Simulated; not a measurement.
**Bands, cutoff and cost in G0W0 for Ta3N5 (Cmcm)**

Aim: see how the G0W0 gap of Ta3N5 (Cmcm) on r2SCAN moves with empty bands and screening cutoff, and what each rung costs.

Calculated with an electronic-structure code; G0W0 on r2SCAN, plane waves, PAW.

Most raw output is cut from this account.

**1. Set-up**

Symmetry: Cmcm, No. 63, orthorhombic system. The conventional cell has a = 3.886 Å, b = 10.212 Å, c = 10.262 Å, α = 90.00°, β = 90.00°, γ = 90.00°. Ta has 6 N at 2.04 to 2.14 Å nearest. Nearest to Ta lie 6 N at 1.96 to 2.24 Å. Nearest to N lie 4 Ta at 2.06 to 2.22 Å. Nearest to N lie 3 Ta at 1.96 to 2.04 Å. Nearest to N lie 4 Ta at 2.03 to 2.24 Å. Farther neighbours and most contacts between anions are not listed.

As a file:

```cif
data_structure
_symmetry_space_group_name_H-M 'Cmcm'
_symmetry_Int_Tables_number 63
_cell_length_a 3.8862
_cell_length_b 10.2118
_cell_length_c 10.2624
_cell_angle_alpha 90.000
_cell_angle_beta 90.000
_cell_angle_gamma 90.000
_cell_volume 407.26
loop_
_atom_site_label
_atom_site_type_symbol
_atom_site_symmetry_multiplicity
_atom_site_Wyckoff_symbol
_atom_site_fract_x
_atom_site_fract_y
_atom_site_fract_z
_atom_site_occupancy
Ta1 Ta 4 c 0.00000 0.19710 0.75000 1
Ta2 Ta 8 f 0.00000 0.13455 0.05906 1
N1 N 4 c 0.50000 0.26322 0.75000 1
N2 N 8 f 0.00000 0.04701 0.61949 1
N3 N 8 f 0.00000 0.30862 0.57378 1
```

The cell and positions come from the Crystallography Open Database and are kept as given unless a step says otherwise. Spin-orbit coupling is left out unless a step names it. The default PAW set here is soft_2. Its files were made with PBE.

**2. 168 empty bands, screening to 51 eV**

Now the one-shot GW correction: screening in the RPA, then the self-energy of the levels asked for.

Input file input.yaml:

```yaml
crystal:
  lattice:
    - [1.9431, -5.1059, 0.0]
    - [1.9431, 5.1059, 0.0]
    - [0.0, 0.0, 10.2624]
  atoms:
    - { symbol: Ta, position: [0.8029, 0.1971, 0.25] }
    - { symbol: Ta, position: [0.1971, 0.8029, 0.75] }
    - { symbol: Ta, position: [0.86545, 0.13455, 0.55906] }
    - { symbol: Ta, position: [0.13455, 0.86545, 0.05906] }
    - { symbol: Ta, position: [0.13455, 0.86545, 0.44094] }
    - { symbol: Ta, position: [0.86545, 0.13455, 0.94094] }
    - { symbol: "N", position: [0.23678, 0.76322, 0.25] }
    - { symbol: "N", position: [0.76322, 0.23678, 0.75] }
    - { symbol: "N", position: [0.95299, 0.04701, 0.11949] }
    - { symbol: "N", position: [0.04701, 0.95299, 0.61949] }
    - { symbol: "N", position: [0.04701, 0.95299, 0.88051] }
    - { symbol: "N", position: [0.95299, 0.04701, 0.38051] }
    - { symbol: "N", position: [0.69138, 0.30862, 0.07378] }
    - { symbol: "N", position: [0.30862, 0.69138, 0.57378] }
    - { symbol: "N", position: [0.30862, 0.69138, 0.92622] }
    - { symbol: "N", position: [0.69138, 0.30862, 0.42622] }
kpoints:
  mp_grid: { grid: [4, 4, 2] }
hamiltonian:
  xc: r2scan
scf:
  occupations: { method: fixed }
gw:
  n_empty_bands: 168
  ecut_chi: 51
  qp_bands: [v4, c4]
  qp_kpoints: band_edges
  screening: { model: contour_deformation }
```

Command:

```console
$ dft run input.yaml --threads 3 --pin off --max-ram 92160MiB --backend cuda --events-out ev --progress --plain --runs-dir out --devices 1 --max-vram 13GiB
```

It took 39 s on 1 × NVIDIA H100 80GB HBM3 (shared by 6 runs) with 3 threads of AMD EPYC 7R13 (Zen 3), shared host; peak memory 1.8 GiB; 47 s of CPU time.

Numbers from this step:

| Quantity | Value |
| --- | --- |
| bands summed | 232 |
| RPA ε∞ on this mesh (eigenvalues) | 9.117, 9.192, 10.57 |
| plane waves in the screening matrix | 165 |
| q-points in the mesh | 32 |
| G0W0 gap on the mesh | 1.729 eV |
| k of the valence top | 0, 0, 0 |
| k of the conduction bottom | -0.5, -0.5, 0 |
| starting gap on the mesh | 1.593 eV |
| Z at the valence top | 0.7734 |
| Z at the conduction bottom | 0.7951 |
| least direct G0W0 gap on the computed points | 1.977 eV |

The gap on the mesh goes from 1.59 eV to 1.73 eV, a correction of +0.14 eV. Between the two edge states, bare exchange in place of the xc potential would open the gap by 7.48 eV, and correlation takes back 7.34 eV.

**3. 476 empty bands, screening to 102 eV**

Bands and screening cutoff are moved together, since each hides the error of the other.

Changes to input.yaml since step 2:

```diff
@@ -29,4 +29,4 @@
 gw:
-  n_empty_bands: 168
-  ecut_chi: 51
+  n_empty_bands: 476
+  ecut_chi: 102
   qp_bands: [v4, c4]
```

It took 79 s on 1 × NVIDIA H100 80GB HBM3 (shared by 6 runs) with 3 threads; peak memory 2.7 GiB; 2 min of CPU time.

This step gave:

| Property | Result |
| --- | --- |
| bands summed | 540 |
| RPA ε∞ on this mesh (eigenvalues) | 8.987, 9.066, 10.49 |
| plane waves in the screening matrix | 475 |
| q-points in the mesh | 32 |
| G0W0 gap on the mesh | 1.814 eV |
| k of the valence top | 0, 0, 0 |
| k of the conduction bottom | -0.5, -0.5, 0 |
| starting gap on the mesh | 1.593 eV |
| Z at the valence top | 0.7647 |
| Z at the conduction bottom | 0.7895 |
| least direct G0W0 gap on the computed points | 2.051 eV |

Against the run with 4×4×2 mesh, 168 empty bands, screening to 51 eV, the gap moves by +0.09 eV.

**4. 1024 empty bands, screening to 170 eV**

Changes to input.yaml since step 3:

```diff
@@ -29,4 +29,4 @@
 gw:
-  n_empty_bands: 476
-  ecut_chi: 102
+  n_empty_bands: 1024
+  ecut_chi: 170.0
   qp_bands: [v4, c4]
```

Run time: 4.3 min. Hardware: 1 × NVIDIA H100 80GB HBM3 (shared by 6 runs) with 3 threads; peak memory 5.1 GiB; 7.3 min of CPU time.

This step gave:

| Quantity | Value |
| --- | --- |
| bands summed | 1088 |
| RPA ε∞ on this mesh (eigenvalues) | 8.950, 9.032, 10.41 |
| plane waves in the screening matrix | 1023 |
| G0W0 gap on the mesh | 1.949 eV |
| k of the valence top | 0, 0, 0 |
| k of the conduction bottom | -0.5, -0.5, 0 |
| starting gap on the mesh | 1.593 eV |
| least direct G0W0 gap on the computed points | 2.174 eV |

Against the run with 4×4×2 mesh, 476 empty bands, screening to 102 eV, the gap moves by +0.13 eV.

**5. Changing the frequency model: 4×4×2 mesh, 1024 empty bands, screening to 170 eV, plasmon pole**

A plasmon pole stands in for the full frequency dependence of the screening; this run shows what that costs in accuracy.

Changes to input.yaml since step 4:

```diff
@@ -33,2 +33,2 @@
   qp_kpoints: band_edges
-  screening: { model: contour_deformation }
+  screening: { model: godby_needs }
```

The job ended after 4.1 min (1 × NVIDIA H100 80GB HBM3 (shared by 6 runs) with 3 threads; peak memory 8.5 GiB).

Numbers from this step:

| Property | Result |
| --- | --- |
| bands summed | 1088 |
| plasmon-pole fit frequency | 29.44 eV |
| RPA ε∞ on this mesh (eigenvalues) | 8.950, 9.032, 10.41 |
| plane waves in the screening matrix | 1023 |
| G0W0 gap on the mesh | 1.854 eV |
| k of the valence top | 0, 0, 0 |
| k of the conduction bottom | -0.5, -0.5, 0 |
| starting gap on the mesh | 1.593 eV |
| least direct G0W0 gap on the computed points | 2.085 eV |

Against the run with 4×4×2 mesh, 1024 empty bands, screening to 170 eV, the gap moves by −0.09 eV.

**6. Changing the files and raising the bands: 4×4×2 mesh, 1519 empty bands, screening to 221 eV, hard PAW files**

Other atomic data (hard PAW) test the pseudisation: the cutoff goes from 500 to 870 eV and the valence electrons from 128 to 212, which opens shells that were frozen. Bands and screening cutoff change too, so the step is no clean test of the files.

Changes to input.yaml since step 5:

```diff
@@ -26,2 +26,3 @@
   xc: r2scan
+  pseudopotentials: { kind: paw, source: dft }
 scf:
@@ -29,6 +30,6 @@
 gw:
-  n_empty_bands: 1024
-  ecut_chi: 170.0
+  n_empty_bands: 1519
+  ecut_chi: 221.0
   qp_bands: [v4, c4]
   qp_kpoints: band_edges
-  screening: { model: godby_needs }
+  screening: { model: contour_deformation }
```

Run time: 6.6 min. Hardware: 1 × NVIDIA H100 80GB HBM3 (shared by 6 runs) with 3 threads; peak memory 12 GiB; 11 min of CPU time.

This step gave:

| Property | Result |
| --- | --- |
| bands summed | 1625 |
| RPA ε∞ on this mesh (eigenvalues) | 8.978, 9.063, 10.44 |
| plane waves in the screening matrix | 1561 |
| G0W0 gap on the mesh | 2.002 eV |
| k of the valence top | 0, 0, 0 |
| k of the conduction bottom | -0.5, -0.5, 0 |
| starting gap on the mesh | 1.596 eV |
| least direct G0W0 gap on the computed points | 2.222 eV |

Against the run with 4×4×2 mesh, 1024 empty bands, screening to 170 eV, the gap moves by +0.05 eV.

**7. The runs together**

Times are wall times on 1 × NVIDIA H100 80GB HBM3 (shared by 6 runs) with 3 threads of AMD EPYC 7R13 (Zen 3), shared host, good to a factor of about two.

```
 mesh        files            frequency  bands summed  cutoff (eV)  start (eV)  G0W0 (eV)     time  host memory (GiB)
4×4×2  default PAW  contour deformation           232           51       1.593      1.729     39 s                1.8
4×4×2  default PAW  contour deformation           540          102       1.593      1.814     79 s                2.7
4×4×2  default PAW  contour deformation          1088          170       1.593      1.949  4.3 min                5.1
4×4×2  default PAW         plasmon pole          1088          170       1.593      1.854  4.1 min                8.5
4×4×2     hard PAW  contour deformation          1625          221       1.596      2.002  6.6 min                 12
```

How the two edges are built up, in eV (the quasiparticle level is the starting level plus Σx plus Σc less Vxc):

```csv
run,edge,start,Σx,Σc,Vxc,Z,QP
232 bands,valence top,11.71,-21.50,3.14,-19.06,0.77,12.41
232 bands,conduction bottom,13.31,-13.01,-4.20,-18.04,0.80,14.14
540 bands,valence top,11.71,-21.50,2.67,-19.06,0.76,11.94
540 bands,conduction bottom,13.31,-13.01,-4.59,-18.04,0.79,13.75
1088 bands,valence top,11.71,-21.50,2.37,-19.06,0.76,11.63
1088 bands,conduction bottom,13.31,-13.01,-4.76,-18.04,0.79,13.58
```

**8. Summary of results**

```yaml
232_bands_51_ev: 1.729 eV
540_bands_102_ev: 1.814 eV
1088_bands_170_ev: 1.949 eV
estimated_limit_in_bands_and_cutoff: 2.08 eV
mesh_and_start: 4×4×2, r2SCAN
```

In words: A line in one over the bands through the two highest rungs gives 2.08 eV, +0.13 eV from the top rung; the pair below gives 1.88 eV, so the estimate is still climbing. The rungs stand 0.35 eV (232 bands), 0.27 eV (540 bands) and 0.13 eV (1088 bands) from it. From 232 to 1088 bands the gap moves by +0.22 eV while the time grows 6.6-fold. Σc changes by −0.78 eV at the valence top and −0.56 eV at the conduction bottom, so the levels themselves move more than the gap between them. The plasmon-pole model gives −0.09 eV against contour deformation, 27 % of the correction, and saved no time in this program. With hard PAW files and 1625 bands the gap is 2.00 eV; the line for the default PAW files gives 1.99 eV at that count, a difference of +0.01 eV that holds the line's own error too. The 4×4×2 mesh misses a band edge: over a band path and its finer mesh (run apart) the r2SCAN gap is 1.55 eV, so the G0W0 gap over the zone may lie about 0.05 eV below its value on the mesh. The many-body steps are scalar-relativistic: spin-orbit coupling is not in them.

[Paths, hosts, dates, memory and timing lines, banners, echoed tables and standing remarks are left out of the program output.]

[Logs are printed without paths, hosts, clocks, repeated set-up lines and the standing remarks that a program may print on its own settings, such as how far it seeks lower states.]

[Runs of the session that timed out or met a known fault of the program may be left out.]

[Cells called generated may have been cut or substituted from an entry of the Crystallography Open Database or the Materials Project.]

[Hosts, paths, dates, database ids (printed as entryN), source tags and the programs' standing remarks are cut or masked in the printed files.]
